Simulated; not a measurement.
# Magnetic state of Cr (Chromium) from several starts

Aim: find out whether Cr (Chromium) carries moments, and which collinear order costs least.

Method: PBE; plane-wave spin-polarised DFT, collinear, PAW, self-consistent single point; PAW set soft_1.

**1. Set-up**

The structure is cubic, space group Im-3m (No. 229). The conventional cell has a = 2.884 Å, b = 2.884 Å, c = 2.884 Å, α = 90.00°, β = 90.00°, γ = 90.00°. Nearest to Cr lie 8 Cr at 2.50 Å.

**2. Order 1, typed as ferro +**

The first start has every moment pointing the same way.

input.yaml reads:

```yaml
crystal:
  lattice:
    - [-1.44195, 1.44195, 1.44195]
    - [1.44195, -1.44195, 1.44195]
    - [1.44195, 1.44195, -1.44195]
  atoms:
    - { symbol: Cr, position: [0.0, 0.0, 0.0], spin: 2.5 }
magnetization:
  spin_polarized: true
kpoints:
  mp_grid: { grid: [16, 16, 16] }
hamiltonian:
  xc: pbe
  pseudopotentials: { kind: paw, paw: { folder: soft_1 } }
scf:
  occupations: { method: fermi_dirac, width: 0.05 }
  lower_state_search: "off"
checkpoint:
  write: ground.run
  compress: false
  write_wavefunctions: false
  write_every: 100000
```

On the command line:

```sh
> dft run input.yaml --threads 4 --pin off --max-ram 8192MiB --backend cpu --events-out ev --progress --plain --runs-dir out
```

Numbers of over 12 decimals in the logs are rounded to 6 here.

Output:

```text
Engine: dft, aarch64-unknown-linux-gnu
Pseudopotentials: kind: paw
Pseudopotential: Cr, paw, valence charge 14, recommended cutoff 420 eV (normal), soft_1/Cr.paw
Functional definition: PBE
  parameter kappa = 0.804
  parameter beta = 0.066725
  exchange = pbe_x(kappa = kappa, mu = beta*pi^2/3)
  correlation = pbe_c(beta = beta)
Crystal: 1 atoms, lattice volume = 11.993 Å³
Basis set: ecut = 420 eV, 225 PW (Γ)
Bands: 13, of which v1, the nominal top of the filled ones, is band 7 counted from 1 (6 counted from 0)
Symmetry: 48 space group operations
Space group: Im-3m (ITA 229), of the structure as read, at distance tolerance 2.3e-5 Å
Magnetic group: BNS 229.140 (UNI 1642), of the structure as read, at distance tolerance 2.3e-5 Å
k-points: 145 of 4096
Non-local potential: Cr, projectors of the file, l = 0: 3, l = 1: 2, l = 2: 3, l = 3: 1
PAW form: soft (Blöchl's): semilocal exchange-correlation on the pseudo side does not see the compensation charge
PAW one-centre angular grid: Cr, 590 points (default); XC on 64 Gauss nodes
Initial density: superposition of atomic densities (chi_scale 0.1, normalization cell)
Starting moments: Σ|m| = 2.5 μB on 1 of 1 site
Initial wavefunctions: pseudopotential atomic-orbital guess
Functional: x = pbe(κ = 0.804, μ = 0.219515), c = pbe(β = 0.066725)
SCF iter   1: F=—  HF=-3378.367510 eV  |F-HF|=—  |Δ(HF+E_count)|=         —  Δρ=3.02e-1 (↑3.02e-1 ↓1.02e-1)  dr2=5.91e0  dr2_m=3.95e0  M=0.599 μB ∫|m|=0.621 μB  β_m=0.30  ethr=3.10e-3  ⟨swp⟩=4.3  Hψ=17387  notcnv=0
preconditioner: auto → none  [metal: Δε(μ)=0.012 eV  Ē_g=11.711 eV  σ=0.050 eV  W_gap=0.06  n_scr=0 (ndim 8)  ℏωp=26.3 eV  f_vac=0.000  D(μ)=1.15/eV (n_scr^D=12)]
SCF iter   2: F=—  HF=-3377.193990 eV  |F-HF|=—  |Δ(HF+E_count)|=    1.17e0  Δρ=1.38e-1 (↑1.38e-1 ↓1.20e-1)  dr2=1.72e-1  dr2_m=1.77e0  M=0.652 μB ∫|m|=0.658 μB  β_m=0.30  ethr=3.10e-3  ⟨swp⟩=2.0  Hψ=9619  notcnv=0  defer=246
SCF iter   3: F=—  HF=-3377.360832 eV  |F-HF|=—  |Δ(HF+E_count)|=   1.67e-1  Δρ=1.07e-1 (↑1.06e-1 ↓1.07e-1)  dr2=3.17e-2  dr2_m=1.22e0  M=0.471 μB ∫|m|=0.486 μB  β_m=0.30  ethr=1.23e-3  ⟨swp⟩=1.8  Hψ=5595  notcnv=0  defer=238
SCF iter   4: F=—  HF=-3377.488330 eV  |F-HF|=—  |Δ(HF+E_count)|=   1.27e-1  Δρ=8.55e-2 (↑8.52e-2 ↓8.55e-2)  dr2=2.42e-4  dr2_m=8.01e-1  M=0.351 μB ∫|m|=0.374 μB  β_m=0.30  ethr=2.26e-4  ⟨swp⟩=2.5  Hψ=6474  notcnv=0  defer=236
SCF iter   5: F=—  HF=-3377.578108 eV  |F-HF|=—  |Δ(HF+E_count)|=   8.98e-2  Δρ=6.70e-2 (↑6.70e-2 ↓6.58e-2)  dr2=2.32e-4  dr2_m=4.85e-1  M=0.289 μB ∫|m|=0.313 μB  β_m=0.30  ethr=1.73e-6  ⟨swp⟩=2.0  Hψ=6301  notcnv=0  defer=236
SCF iter   6: F=—  HF=-3377.632892 eV  |F-HF|=—  |Δ(HF+E_count)|=   5.48e-2  Δρ=5.43e-2 (↑5.30e-2 ↓5.43e-2)  dr2=2.17e-4  dr2_m=3.16e-1  M=0.219 μB ∫|m|=0.245 μB  β_m=0.30  ethr=1.66e-6  ⟨swp⟩=1.6  Hψ=5308  notcnv=0  defer=236
SCF iter   7: F=—  HF=-3377.668747 eV  |F-HF|=—  |Δ(HF+E_count)|=   3.59e-2  Δρ=4.37e-2 (↑4.37e-2 ↓4.35e-2)  dr2=7.59e-6  dr2_m=2.09e-1  M=0.161 μB ∫|m|=0.189 μB  β_m=0.30  ethr=1.55e-6  ⟨swp⟩=2.1  Hψ=5643  notcnv=0  defer=219
Mixer restart at iter 7: flushing history
spin-set hold released at iteration 7 (site moments contracting): the magnetisation degrees of freedom join the quasi-Newton model from the next iteration; the mixer history was flushed
SCF iter   8: F=—  HF=-3377.692185 eV  |F-HF|=—  |Δ(HF+E_count)|=   2.34e-2  Δρ=3.49e-2 (↑3.49e-2 ↓3.45e-2)  dr2=2.97e-5  dr2_m=1.32e-1  M=0.123 μB ∫|m|=0.150 μB  β_m=0.55  ethr=5.42e-8  ⟨swp⟩=2.2  Hψ=5923  notcnv=0  defer=216
SCF iter   9: F=—  HF=-3377.730139 eV  |F-HF|=—  |Δ(HF+E_count)|=   3.80e-2  Δρ=5.06e-3 (↑2.97e-3 ↓5.06e-3)  dr2=4.39e-4  dr2_m=1.76e-3  M=0.018 μB ∫|m|=0.028 μB  β_m=0.61  ethr=5.42e-8  ⟨swp⟩=3.4  Hψ=8511  notcnv=0  defer=209
SCF iter  10: F=—  HF=-3377.730850 eV  |F-HF|=—  |Δ(HF+E_count)|=   7.11e-4  Δρ=1.61e-3 (↑1.61e-3 ↓7.22e-4)  dr2=3.86e-4  dr2_m=4.72e-5  M=0.002 μB ∫|m|=0.007 μB  β_m=0.50  ethr=5.42e-8  ⟨swp⟩=2.5  Hψ=7691  notcnv=0  defer=183
SCF iter  11: F=—  HF=-3377.730770 eV  |F-HF|=—  |Δ(HF+E_count)|=   8.03e-5  Δρ=5.40e-4 (↑4.70e-4 ↓5.40e-4)  dr2=3.40e-6  dr2_m=2.69e-5  M=0.001 μB ∫|m|=0.006 μB  β_m=0.75  ethr=5.42e-8  ⟨swp⟩=2.0  Hψ=5778  notcnv=0  defer=183
SCF iter  12: F=—  HF=-3377.730842 eV  |F-HF|=—  |Δ(HF+E_count)|=   7.22e-5  Δρ=1.22e-4 (↑9.66e-5 ↓1.22e-4)  dr2=8.44e-8  dr2_m=1.30e-6  M=-0.000 μB ∫|m|=0.000 μB  β_m=0.88  ethr=7.14e-10  ⟨swp⟩=1.3  Hψ=10715  notcnv=0
iter 13 did not close the SCF: its close was put off for a magnetic moment that had not settled (scf_convergence_deferred on its scf_iter line)
SCF iter  13: F=-3377.730843 eV  HF=-3377.730843 eV  |F-HF|=1.65e-8  |Δ(HF+E_count)|=   7.21e-7  Δρ=1.39e-5 (↑9.30e-6 ↓1.39e-5)  dr2=2.79e-9  dr2_m=1.43e-8  M=-0.000 μB ∫|m|=0.000 μB  β_m=0.94  ethr=6.03e-10  ⟨swp⟩=2.0  Hψ=6972  notcnv=0
iter 14 did not close the SCF: its close was put off for a magnetic moment that had not settled (scf_convergence_deferred on its scf_iter line)
SCF iter  14: F=-3377.730843 eV  HF=-3377.730843 eV  |F-HF|=3.74e-10  |Δ(HF+E_count)|=   2.39e-8  Δρ=1.41e-6 (↑1.41e-6 ↓1.27e-6)  dr2=9.58e-13  dr2_m=1.98e-10  M=0.000 μB ∫|m|=0.000 μB  β_m=0.97  ethr=2.00e-11  ⟨swp⟩=1.0  Hψ=10638  notcnv=0
SCF iter  15: F=-3377.730843 eV  HF=-3377.730843 eV  |F-HF|=1.82e-12  |Δ(HF+E_count)|=  5.55e-10  Δρ=2.70e-7 (↑2.64e-7 ↓2.70e-7)  dr2=2.81e-13  dr2_m=7.50e-12  M=-0.000 μB ∫|m|=0.000 μB  ethr=1.00e-12  ⟨swp⟩=1.0  Hψ=10557  notcnv=0
WARN: the starting moments were not kept: the SCF closed with an absolute magnetisation of 1.4e-6 μB, where they sum to 2.5 μB in size (1 site). That is at most 0.1 of that sum. Measured as dr2_m measures the in/out step, that magnetisation stands 2.3e-12 eV from none, at or under the dr2_threshold of 1.0e-7 eV: it is no larger than a step whose dr2_m would equal this threshold. The system may hold no moment; this SC [...]
SCF 1 converged in 15 iterations: F = -3377.730843 eV  dr2 = 2.81e-13
  greatest PAW one-centre occupation: 1.000 electrons in one spin orbital (limit 2), on the Cr atom at site 0 (counted from 0), in its partial waves of l = 0
SCF converged after 15 iterations
Magnetization: -0.0000 μB (7.0000 up, 7.0000 down)
Absolute magnetization: 0.0000 μB (∫|ρ↑−ρ↓|, with the PAW one-centre terms)
Spin contamination: 0.0000 ħ² per cell (⟨S²⟩ above its minimum at these occupations)
Per-site moments (μB) at R_I (Å): [(-1.2488055566680583e-6, 1.030231)]
Free energy (F): -3377.730843 eV
Harris-Foulkes:  -3377.730843 eV  (|F-HF|=1.82e-12)
Internal energy: -3377.725386 eV  (E = F + TS)
E sigma→0 (E₀):  -3377.728115 eV
Entropy (-TS):   -0.005456 eV (-5.456 meV/atom)
Fermi energy:    18.577403 eV
--- Per-component energies (eV) ---
  E_band       = -155.726692
  E_kinetic    = 302.141822
  E_local      = -1130.363297  (includes V_loc(G=0)·N_el)
  E_nonlocal   = 41.649855
  E_hartree    = 523.846117
  E_xc         = -116.113890
  E_vxc        = -147.808293  (∫ρ·V_xc dr)
  E_paw        = -1218.117850  (= ΣΔE_a)
  E_vpaw       = -269.039902  (= ΣTr[D̂ρ^β])
  E_aug_tail   = 0.000887  (compensation charges beyond the density's cutoff)
  E_ewald      = -1780.769030
  E_smearing   = -0.005456  (= −TS)
  E_closure    = 0.000000  (closes the sum)
  Σ components = -3377.730843   (vs F -3377.730843, Δ=0.00e0)
```

Wall time 1.4 s (4 threads of Arm Neoverse V1, shared host); peak memory 0.26 GiB; 4.8 s of CPU time.

The site moment vanishes on all atoms.

The run ends non-magnetic by the rule used here (no moment over 0.15 μB; the largest is 0.000).

**3. Start 2: antiferro q=(0,0,1/2) +−**

Wavevectors q are in fractions of the reciprocal vectors of the first cell as typed.

Now an order with opposed moments, at the same cutoff and smearing.

This order needs a doubled cell of 2 atoms.

input.yaml, the sections that differ from step 2:

```yaml
crystal:
  lattice:
    - [-1.44195, 1.44195, 1.44195]
    - [1.44195, -1.44195, 1.44195]
    - [2.8839, 2.8839, -2.8839]
  atoms:
    - { symbol: Cr, position: [0.0, 0.0, 0.0], spin: 2.5 }
    - { symbol: Cr, position: [0.0, 0.0, 0.5], spin: -2.5 }
kpoints:
  mp_grid: { grid: [16, 16, 8] }
# magnetization, hamiltonian, scf, checkpoint: as in step 2
```

Output:

```text
[...]
Crystal: 2 atoms, lattice volume = 23.985 Å³
Basis set: ecut = 420 eV, 459 PW (Γ)
Bands: 21, of which v1, the nominal top of the filled ones, is band 14 counted from 1 (13 counted from 0)
Symmetry: 8 space group operations
[...]
k-points: 333 of 2048
[...]
Starting moments: Σ|m| = 5 μB on 2 of 2 sites
Starting magnetic order: antiferromagnet; a translation exchanges its spin sublattices: spin-degenerate at every k-point
[...]
SCF iter   1: F=—  HF=-6757.473940 eV  |F-HF|=—  |Δ(HF+E_count)|=         —  Δρ=1.92e-1 (↑1.92e-1 ↓1.92e-1)  dr2=1.11e1  dr2_m=5.02e0  M=0.000 μB ∫|m|=2.181 μB  β_m=0.30  ethr=3.10e-3  ⟨swp⟩=3.6  Hψ=24252  notcnv=0  defer=6
[...]
SCF iter  21: F=-6755.461685 eV  HF=-6755.461685 eV  |F-HF|=8.19e-12  |Δ(HF+E_count)|=  6.83e-10  Δρ=2.74e-7 (↑2.74e-7 ↓2.74e-7)  dr2=1.97e-11  dr2_m=7.48e-12  M=0.000 μB ∫|m|=0.000 μB  ethr=1.00e-12  ⟨swp⟩=1.0  Hψ=19176  notcnv=0
[...]
SCF 1 converged in 21 iterations: F = -6755.461685 eV  dr2 = 1.97e-11
[...]
SCF converged after 21 iterations
Magnetization: 0.0000 μB (14.0000 up, 14.0000 down)
Absolute magnetization: 0.0000 μB (∫|ρ↑−ρ↓|, with the PAW one-centre terms)
[...]
Per-site moments (μB) at R_I (Å): [(1.8949104780872054e-6, 1.030231), (-1.8949104780872054e-6, 1.030231)]
Free energy (F): -6755.461685 eV
[...]
Internal energy: -6755.450773 eV  (E = F + TS)
E sigma→0 (E₀):  -6755.456229 eV
Entropy (-TS):   -0.010913 eV (-5.456 meV/atom)
Fermi energy:    18.577402 eV
[...]
```

Run time: 5.3 s. Hardware: 4 threads; peak memory 0.45 GiB.

The site moment vanishes on all atoms.

The run ends non-magnetic by the rule used here (no moment over 0.15 μB; the largest is 0.000).

**4. Run 3 (antiferro q=(1/2,1/2,1/2) +−)**

A self-consistent run from these starting moments shows which magnetic state they lead to.

The cell is doubled to 2 atoms to hold this order.

This run holds the same structure in another cell (a 2.498 → 4.995 Å, b 2.498 → 2.884 Å, c 4.995 → 2.884 Å, α 109.5 → 90.0°, β 109.5 → 54.7°, γ 109.5 → 54.7°).

input.yaml, the sections that differ from step 3:

```yaml
crystal:
  lattice:
    - [-2.8839, 2.8839, 2.8839]
    - [0.0, 0.0, 2.8839]
    - [0.0, 2.8839, 0.0]
  atoms:
    - { symbol: Cr, position: [0.0, 0.0, 0.0], spin: 2.5 }
    - { symbol: Cr, position: [0.5, 0.0, 0.0], spin: -2.5 }
kpoints:
  mp_grid: { grid: [8, 16, 16] }
# magnetization, hamiltonian, scf, checkpoint: as in step 3
```

Output:

```text
[...]
Crystal: 2 atoms, lattice volume = 23.985 Å³
Basis set: ecut = 420 eV, 461 PW (Γ)
Bands: 21, of which v1, the nominal top of the filled ones, is band 14 counted from 1 (13 counted from 0)
Symmetry: 48 space group operations
[...]
k-points: 85 of 2048
[...]
Starting moments: Σ|m| = 5 μB on 2 of 2 sites
[...]
SCF converged after 16 iterations
Magnetization: 0.0000 μB (14.0000 up, 14.0000 down)
Absolute magnetization: 2.4253 μB (∫|ρ↑−ρ↓|, with the PAW one-centre terms)
[...]
Per-site moments (μB) at R_I (Å): [(1.130741, 1.030231), (-1.130741, 1.030231)]
Free energy (F): -6755.501979 eV
[...]
Internal energy: -6755.496389 eV  (E = F + TS)
E sigma→0 (E₀):  -6755.499184 eV
Entropy (-TS):   -0.005590 eV (-2.795 meV/atom)
Fermi energy:    18.556542 eV
[...]
```

Run time: 1.4 s. Hardware: 4 threads; peak memory 0.31 GiB; 5 s of CPU time.

Site moment by atom:

```tsv
atom	site moment (μB)
Cr1	1.13
Cr2	-1.13
```

The run ends antiferromagnetic, with moments up to 1.13 μB, 20.1 meV an atom below the first run in free energy.

**5. Ranking**

Lowest of the starts tried; no proof of the ground state; «order kept» is no where a typed moment turned over or fell under 0.15 μB. Ranking, by row:

```tsv
typed order	final state	order kept	energy over the lowest (meV an atom)	energy (meV a magnetic atom)	largest moment (μB)	net moment (μB a cell)	atoms
antiferro q=(1/2,1/2,1/2) +-	antiferromagnetic	yes	0	0	1.131	0	2
antiferro q=(0,0,1/2) +-	non-magnetic	no	20.15	20.15	0	0	2
ferro +	non-magnetic	no	20.15	20.15	0	0	1
```

**6. Results**

- lowest state found: antiferromagnetic (typed antiferro q=(1/2,1/2,1/2) +−)
- largest site moment in that state: 1.13 μB
- net moment a cell in that state: 0 μB
- next state: non-magnetic, 20.1 meV a magnetic atom higher

What this shows: Of the runs that finished, the antiferromagnetic state from the start «antiferro q=(1/2,1/2,1/2) +−» lies lowest, with moments up to 1.13 μB, 20 meV a magnetic atom below the next, a non-magnetic state. That difference is the free energy gained by forming the moments at this smearing; at zero width it is larger. 2 of 3 starts lost or turned typed moments, so their energies belong to the state reached, not the one typed.

Caveats: Only free energies at a smearing of 0.05 eV are compared; with states at the Fermi level the differences shift at zero width. Only 2 distinct end states were reached, which is no proof of the ground state: further patterns and wavevectors are not in the ranking. The cell is a database entry; whether it is the phase that this substance takes at low temperature was not checked, so the results belong to this structure alone. The program's own search for lower states was off in the run that this rests on.

[Logs and program files are shortened in this print: banners, set-up blocks, solver, clock and traceback lines can be left out without a mark of their own.]

[Logs are printed without paths, hosts, clocks, repeated set-up lines and the standing remarks that a program may print on its own settings, such as how far it seeks lower states.]

[Hosts, paths, dates, database ids (printed as entryN), source tags and the programs' standing remarks are cut or masked in the printed files.]

[Where a cell is said to come from a database of computed structures, the database is the Materials Project.]
